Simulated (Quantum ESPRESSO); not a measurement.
## ZnO (zincite): Raman and infrared activity

Aim: Raman and infrared lines of ZnO (zincite).

Program: Quantum ESPRESSO 8.0 development, patched. Level of theory: DFT LDA, scalar-relativistic, plane waves, PseudoDojo norm-conserving pseudopotentials. Results are calculated unless marked as measured.

**What experiment says.**

“Local structures of polar wurtzites Zn1-xMgxO studied by Raman and 67Zn/25Mg NMR spectroscopies and by total neutron scattering” (2008, arxiv:0808.0492) reports for ZnO, wurtzite, by time-of-flight neutron powder diffraction (polycrystalline, from oxalate precursor, 298 K): lattice constant a (a, Rietveld) 3.24945 ± 1e-05 Å; lattice constant c (c, Rietveld) 5.20574 ± 3e-05 Å.

For ZnO, wurtzite (single microrod grown by vapour-phase transport, unstrained, light polarised perpendicular to c, 300 K), “Two Photon–Pumped Whispering‐Gallery Mode Lasing and Dynamic Regulation” (2019, pmc:6864518) gives, by polarised confocal micro-Raman, 532 nm: Raman mode (E2(low)) 95 cm⁻¹ [single microrod on PET; all modes in this set lie about 4 cm-1 below usual ZnO values …]; Raman mode (A1(TO)) 374 cm⁻¹ [single microrod on PET; all modes in this set lie about 4 cm-1 below usual ZnO values …]; Raman mode (E2(high)) 434.6 cm⁻¹ [single microrod on PET; all modes in this set lie about 4 cm-1 below usual ZnO values …].

## 1. The starting structure

Symmetry: P6_3mc, No. 186, hexagonal system. Conventional cell: a = 3.249 Å, b = 3.249 Å, c = 5.206 Å, α = 90.00°, β = 90.00°, γ = 120.00°. Zn has 4 O at 1.97 to 1.98 Å nearest. Nearest to O lie 4 Zn at 1.97 to 1.98 Å. Farther neighbours and most contacts between anions are not listed.

## 2. A probe with smearing

A cheap run with smearing and empty bands tells whether the crystal has a gap, which decides between fixed occupations and smearing later on.

Contents of probe.in:

```
 &control
    calculation='scf',
    prefix='x',
    outdir='./tmp',
    pseudo_dir='./pseudo',
    tprnfor=.true.,
    tstress=.true.,
    verbosity='high',
 /
 &system
    ibrav=0,
    nat=4,
    ntyp=2,
    ecutwfc=84.0,
    occupations='smearing',
    smearing='gaussian',
    degauss=0.01,
 /
 &electrons
    conv_thr=1.0d-07,
    mixing_beta=0.7,
    electron_maxstep=100,
 /
ATOMIC_SPECIES
 Zn     65.3800  Zn.upf
 O      15.9990  O.upf
CELL_PARAMETERS angstrom
     3.249308000    0.000000000    0.000000000
    -1.624654000    2.813983270    0.000000000
     0.000000000    0.000000000    5.205709000
ATOMIC_POSITIONS crystal
 Zn     0.333333330   0.666666670   0.500000000
 Zn     0.666666670   0.333333330   0.000000000
 O      0.666666670   0.333333330   0.379010000
 O      0.333333330   0.666666670   0.879010000
K_POINTS automatic
 6 6 4 0 0 0
```

Launch:

```bash
$ OMP_NUM_THREADS=1 mpirun -n 4 pw.x -nk 4 -in probe.in > probe.out
```

What it wrote:

```text
[banners, grids, parts of the stress and lines that vanish by symmetry left out]
Program PWSCF v.8.0dev
     WARNING: in Zn.upf r*V + 2Z of the local potential grows by 2.5E-04 Ry bohr beyond 6 bohr.
     This is noise, and it is removed from  9.08 to  12.95 bohr, as mend_local_tail asks.
[...]
kinetic-energy cutoff     =      84.0000  Ry
     charge density cutoff     =     336.0000  Ry
     scf convergence threshold =      1.0E-07
[...]
Exchange-correlation= SLA-PW-NOGX-NOGC
                           (   1   4   0   0   0   0   0)
[...]
12 Sym. Ops. (no inversion) found ( 6 have fractional translation)
[...]
(     0          1          0      )
                  (     0          0          1      )
[...]
(  0.0000000  1.0000000  0.0000000 )
                  (  0.0000000  0.0000000  1.0000000 )
[...]
(     0          0          1      )
[...]
( -0.8660254 -0.5000000  0.0000000 )
                  (  0.0000000  0.0000000  1.0000000 )
[...]
number of k points=    21  Gaussian smearing, width (Ry)=  0.0100
[...]
End of self-consistent calculation
[...]
the Fermi energy is     9.6560 ev
!    total energy              =    -901.83517657 Ry
[...]
convergence has been achieved in   8 iterations
[...]
atom    1 type  1   force =     0.00000000    0.00000000   -0.00199408
     atom    2 type  1   force =     0.00000000   -0.00000000   -0.00199408
     atom    3 type  2   force =     0.00000000    0.00000000    0.00199408
     atom    4 type  2   force =    -0.00000000    0.00000000    0.00199408
[...]
Total force =     0.003988     Total SCF correction =     0.000011
[...]
total   stress  (Ry/bohr**3)                   (kbar)     P=      -75.34
[...]
XML data file, charge density, pseudopotentials, collected wavefunctions

   JOB DONE.
```

The job ended after 9 s (4 MPI ranks of Arm Neoverse V2, shared host).

Read from the output:

- volume per atom: 11.90 Å³
- pressure: -7.534 GPa
- gap on the k-mesh: 0.7912 eV

A gap of 0.79 eV opens on this mesh, so the crystal is taken as an insulator; the start stands at -7.5 GPa.

## 3. Relaxing the cell and atoms

The relaxation runs at a cutoff a fifth above that of the response, since stress converges more slowly with the basis than frequencies do. Forces and stress are brought to rest with tight thresholds.

Contents of relax.in:

```
 &control
    calculation='vc-relax',
    prefix='x',
    outdir='./tmp',
    pseudo_dir='./pseudo',
    tprnfor=.true.,
    tstress=.true.,
    forc_conv_thr=2.0d-05,
    etot_conv_thr=1.0d-07,
    nstep=40,
 /
 &system
    ibrav=0,
    nat=4,
    ntyp=2,
    ecutwfc=101,
    occupations='fixed',
    nbnd=28,
 /
 &electrons
    conv_thr=1.0d-11,
    mixing_beta=0.7,
    electron_maxstep=100,
 /
 &ions
 /
 &cell
    press_conv_thr=0.2,
 /
ATOMIC_SPECIES
 Zn     65.3800  Zn.upf
 O      15.9990  O.upf
CELL_PARAMETERS angstrom
     3.249308000    0.000000000    0.000000000
    -1.624654000    2.813983270    0.000000000
     0.000000000    0.000000000    5.205709000
ATOMIC_POSITIONS crystal
 Zn     0.333333330   0.666666670   0.500000000
 Zn     0.666666670   0.333333330   0.000000000
 O      0.666666670   0.333333330   0.379010000
 O      0.333333330   0.666666670   0.879010000
K_POINTS automatic
 9 9 6 0 0 0
```

Launch:

```bash
$ OMP_NUM_THREADS=1 mpirun -n 4 pw.x -nk 4 -in relax.in > relax.out
```

What it wrote:

```text
[banners, grids, parts of the stress and lines that vanish by symmetry left out]
[banner, memory and clock lines left out]
Program PWSCF v.8.0dev

[...]
kinetic-energy cutoff     =     101.0000  Ry
     charge density cutoff     =     404.0000  Ry
     scf convergence threshold =      1.0E-11
[...]
energy convergence thresh.=      1.0E-07
     force convergence thresh. =      2.0E-05
     press convergence thresh. =      2.0E-01
     Exchange-correlation= SLA-PW-NOGX-NOGC
                           (   1   4   0   0   0   0   0)
[...]
12 Sym. Ops. (no inversion) found ( 6 have fractional translation)
[...]
number of k points=    48
[...]
End of self-consistent calculation
[...]
highest occupied, lowest unoccupied level (ev):     9.2503   10.0430
!    total energy              =    -901.83538548 Ry
[...]
convergence has been achieved in  12 iterations
[...]
atom    1 type  1   force =     0.00000000    0.00000000   -0.00199198
     atom    2 type  1   force =     0.00000000    0.00000000   -0.00199198
     atom    3 type  2   force =    -0.00000000   -0.00000000    0.00199198
     atom    4 type  2   force =     0.00000000    0.00000000    0.00199198
     Total force =     0.003984     Total SCF correction =     0.000001
[...]
total   stress  (Ry/bohr**3)                   (kbar)     P=      -75.14
[...]
number of bfgs steps    =   0
[...]
CELL_PARAMETERS (angstrom)
[...]
ATOMIC_POSITIONS (crystal)
Zn               0.3333333300        0.6666666700        0.4997975091
Zn               0.6666666700        0.3333333300       -0.0002024909
O                0.6666666700        0.3333333300        0.3792124909
O                0.3333333300        0.6666666700        0.8792124909
[...]
New effective cutoffs (rho, wfc):  415.21  103.83
[...]
End of self-consistent calculation
[...]
highest occupied, lowest unoccupied level (ev):     9.9428   10.7983
!    total energy              =    -901.83951425 Ry
[...]
convergence has been achieved in   8 iterations
[...]
atom    1 type  1   force =     0.00000000    0.00000000   -0.00085348
     atom    2 type  1   force =     0.00000000   -0.00000000   -0.00085348
     atom    3 type  2   force =     0.00000000    0.00000000    0.00085348
     atom    4 type  2   force =     0.00000000    0.00000000    0.00085348
     Total force =     0.001707     Total SCF correction =     0.000000
[...]
total   stress  (Ry/bohr**3)                   (kbar)     P=      -21.18
[...]
number of bfgs steps    =   1
[...]
CELL_PARAMETERS (angstrom)
[...]
ATOMIC_POSITIONS (crystal)
[...]
New effective cutoffs (rho, wfc):  420.01  105.03
[...]
End of self-consistent calculation
[...]
highest occupied, lowest unoccupied level (ev):    10.2202   11.0978
!    total energy              =    -901.83983410 Ry
[...]
convergence has been achieved in   8 iterations
[...]
atom    1 type  1   force =    -0.00000000   -0.00000000    0.00033803
     atom    2 type  1   force =    -0.00000000   -0.00000000    0.00033803
     atom    3 type  2   force =     0.00000000    0.00000000   -0.00033803
     atom    4 type  2   force =     0.00000000    0.00000000   -0.00033803
     Total force =     0.000676     Total SCF correction =     0.000001
[...]
total   stress  (Ry/bohr**3)                   (kbar)     P=        2.37
[...]
total   stress  (Ry/bohr**3)                   (kbar)     P=       -0.74
[...]
number of bfgs steps    =   5
[...]
highest occupied, lowest unoccupied level (ev):    10.1883   11.0582
!    total energy              =    -901.83984768 Ry
[...]
convergence has been achieved in   6 iterations
[...]
Total force =     0.000565     Total SCF correction =     0.000001
[...]
total   stress  (Ry/bohr**3)                   (kbar)     P=       -0.60
[...]
number of bfgs steps    =   6
[...]
highest occupied, lowest unoccupied level (ev):    10.1923   11.0622
!    total energy              =    -901.83984831 Ry
[...]
convergence has been achieved in   6 iterations
[...]
Total force =     0.000239     Total SCF correction =     0.000000
[...]
total   stress  (Ry/bohr**3)                   (kbar)     P=       -0.25
[...]
number of bfgs steps    =   7
[...]
New effective cutoffs (rho, wfc):  420.61  105.18
[...]
highest occupied, lowest unoccupied level (ev):    10.1949   11.0652
!    total energy              =    -901.83984846 Ry
[...]
convergence has been achieved in   6 iterations
[...]
Total force =     0.000020     Total SCF correction =     0.000000
[...]
total   stress  (Ry/bohr**3)                   (kbar)     P=       -0.01
[...]
number of bfgs steps    =   8
[...]
CELL_PARAMETERS (angstrom)
[...]
ATOMIC_POSITIONS (crystal)
[...]
New effective cutoffs (rho, wfc):  420.60  105.18
[...]
End of self-consistent calculation
[...]
highest occupied, lowest unoccupied level (ev):    10.1950   11.0655
!    total energy              =    -901.83984846 Ry
[...]
convergence has been achieved in   5 iterations
[...]
atom    1 type  1   force =     0.00000000   -0.00000000    0.00000010
     atom    2 type  1   force =    -0.00000000   -0.00000000    0.00000010
     atom    3 type  2   force =     0.00000000    0.00000000   -0.00000010
     atom    4 type  2   force =     0.00000000   -0.00000000   -0.00000010
     Total force =     0.000000     Total SCF correction =     0.000000
[...]
total   stress  (Ry/bohr**3)                   (kbar)     P=        0.00
[...]
bfgs converged in  10 scf cycles and   9 bfgs steps
[...]
End of BFGS Geometry Optimization
     Final enthalpy           =    -901.8398484596 Ry
     File ./tmp/x.bfgs deleted, as requested
[...]
CELL_PARAMETERS (angstrom)
[...]
ATOMIC_POSITIONS (crystal)
[...]
O                0.6666666700        0.3333333300        0.3787419075
O                0.3333333300        0.6666666700        0.8787419075
[...]
Final scf calculation at the relaxed structure.
[...]
kinetic-energy cutoff     =     101.0000  Ry
     charge density cutoff     =     404.0000  Ry
     scf convergence threshold =      1.0E-13
[...]
press convergence thresh. =      2.0E-01
     Exchange-correlation= SLA-PW-NOGX-NOGC
                           (   1   4   0   0   0   0   0)
[...]
12 Sym. Ops. (no inversion) found ( 6 have fractional translation)
[...]
number of k points=    48
[...]
End of self-consistent calculation
[...]
highest occupied, lowest unoccupied level (ev):    10.1951   11.0655
!    total energy              =    -901.83984406 Ry
[...]
convergence has been achieved in  14 iterations
[...]
atom    1 type  1   force =    -0.00000000    0.00000000    0.00000011
     atom    2 type  1   force =    -0.00000000    0.00000000    0.00000011
     atom    3 type  2   force =     0.00000000    0.00000000   -0.00000011
     atom    4 type  2   force =     0.00000000   -0.00000000   -0.00000011
     Total force =     0.000000     Total SCF correction =     0.000000
[...]
total   stress  (Ry/bohr**3)                   (kbar)     P=        0.02
[...]
XML data file, charge density, pseudopotentials, collected wavefunctions
```

Run time: 3.5 min. Hardware: 4 MPI ranks; 14 min of CPU time.

The steps of the relaxation:

```
step  energy less that of the first step (eV)  largest force (eV/Å)  pressure (GPa)  volume (Å³)
   1                                   0.0000                0.0512           -7.51        47.60
   2                                  -0.0562                0.0219           -2.12        45.80
   3                                  -0.0605                0.0087            0.24        45.12
   4                                  -0.0606                0.0098            0.01        45.18
   5                                  -0.0606                0.0112           -0.04        45.20
   6                                  -0.0607                0.0113           -0.07        45.21
   7                                  -0.0607                0.0073           -0.06        45.20
   8                                  -0.0607                0.0031           -0.03        45.19
   9                                  -0.0607                0.0003            0.00        45.19
  10                                  -0.0607                0.0000            0.00        45.19
  11                                  -0.0607                0.0000            0.00        45.19
```

```
conventional cell, symmetrised  before  after  change
                         a (Å)   3.249  3.184  -2.0 %
                         b (Å)   3.249  3.184  -2.0 %
                         c (Å)   5.206  5.147  -1.1 %
              volume (Å³/atom)   11.90  11.30  -5.1 %
```

The relaxed structure:

```xyz
4
Lattice="3.1840 0.0000 0.0000 -1.5920 2.7575 0.0000 0.0000 0.0000 5.1465" Properties=species:S:1:pos:R:3 pbc="T T T"
Zn    0.0000    1.8383    2.5746
Zn    1.5920    0.9192    0.0014
O     1.5920    0.9192    1.9492
O     0.0000    1.8383    4.5225
```

The last row of the table of steps is pw.x's closing run on a basis chosen anew for the final cell, so its energy can jump.

Numbers from this step:

```yaml
volume_per_atom: 11.30 Å³
pressure: 0.001667 GPa
gap_on_the_k_mesh: 0.8704 eV
```

The volume changes by -5.1 % from the cell with which this run began.

## 4. Ground state

The response is built on this ground state, so it is converged far tighter than an energy would need. With a gap, occupations are fixed, which also allows the response to an electric field.

Contents of scf.in:

```
 &control
    calculation='scf',
    prefix='x',
    outdir='./tmp',
    pseudo_dir='./pseudo',
    tprnfor=.true.,
    tstress=.true.,
 /
 &system
    ibrav=0,
    nat=4,
    ntyp=2,
    ecutwfc=84.0,
    occupations='fixed',
    nbnd=28,
 /
 &electrons
    conv_thr=1.0d-12,
    mixing_beta=0.7,
    electron_maxstep=100,
 /
ATOMIC_SPECIES
 Zn     65.3800  Zn.upf
 O      15.9990  O.upf
CELL_PARAMETERS angstrom
     3.184044381    0.000000000    0.000000000
    -1.592022190    2.757463320    0.000000000
     0.000000000    0.000000000    5.146537112
ATOMIC_POSITIONS crystal
 Zn     0.333333333   0.666666667   0.500268093
 Zn     0.666666667   0.333333333   0.000268092
 O      0.666666667   0.333333333   0.378741908
 O      0.333333333   0.666666667   0.878741908
K_POINTS automatic
 9 9 6 0 0 0
```

Launch:

```bash
$ OMP_NUM_THREADS=1 mpirun -n 4 pw.x -nk 4 -in scf.in > scf.out
```

What it wrote:

```text
[banners, grids, parts of the stress and lines that vanish by symmetry left out]
[banner, memory and clock lines left out]
Program PWSCF v.8.0dev

[...]
kinetic-energy cutoff     =      84.0000  Ry
     charge density cutoff     =     336.0000  Ry
     scf convergence threshold =      1.0E-12
[...]
Exchange-correlation= SLA-PW-NOGX-NOGC
                           (   1   4   0   0   0   0   0)
[...]
12 Sym. Ops. (no inversion) found ( 6 have fractional translation)
[...]
number of k points=    48
[...]
End of self-consistent calculation
[...]
highest occupied, lowest unoccupied level (ev):    10.1950   11.0655
!    total energy              =    -901.83979150 Ry
[...]
convergence has been achieved in  14 iterations
[...]
atom    1 type  1   force =     0.00000000    0.00000000    0.00000068
     atom    2 type  1   force =    -0.00000000   -0.00000000    0.00000068
     atom    3 type  2   force =    -0.00000000    0.00000000   -0.00000068
     atom    4 type  2   force =     0.00000000   -0.00000000   -0.00000068
     Total force =     0.000001     Total SCF correction =     0.000000
[...]
total   stress  (Ry/bohr**3)                   (kbar)     P=       -0.31
[...]
XML data file, charge density, pseudopotentials, collected wavefunctions
```

The job ended after 25 s (4 MPI ranks).

Read from the output:

| Property | Result |
| --- | --- |
| pressure | -0.03033 GPa |
| gap on the k-mesh | 0.8705 eV |

The cell stands at -0.030 GPa, close enough for phonons.

(Continued in part 2 of 3.)

[Host names and launcher messages were left out of these logs when they were recorded.]

[Logs are printed without paths, hosts, clocks, repeated set-up lines and the standing remarks that a program may print on its own settings, such as how far it seeks lower states.]

[Hosts, paths, dates, database ids (printed as entryN), source tags and the programs' standing remarks are cut or masked in the printed files.]
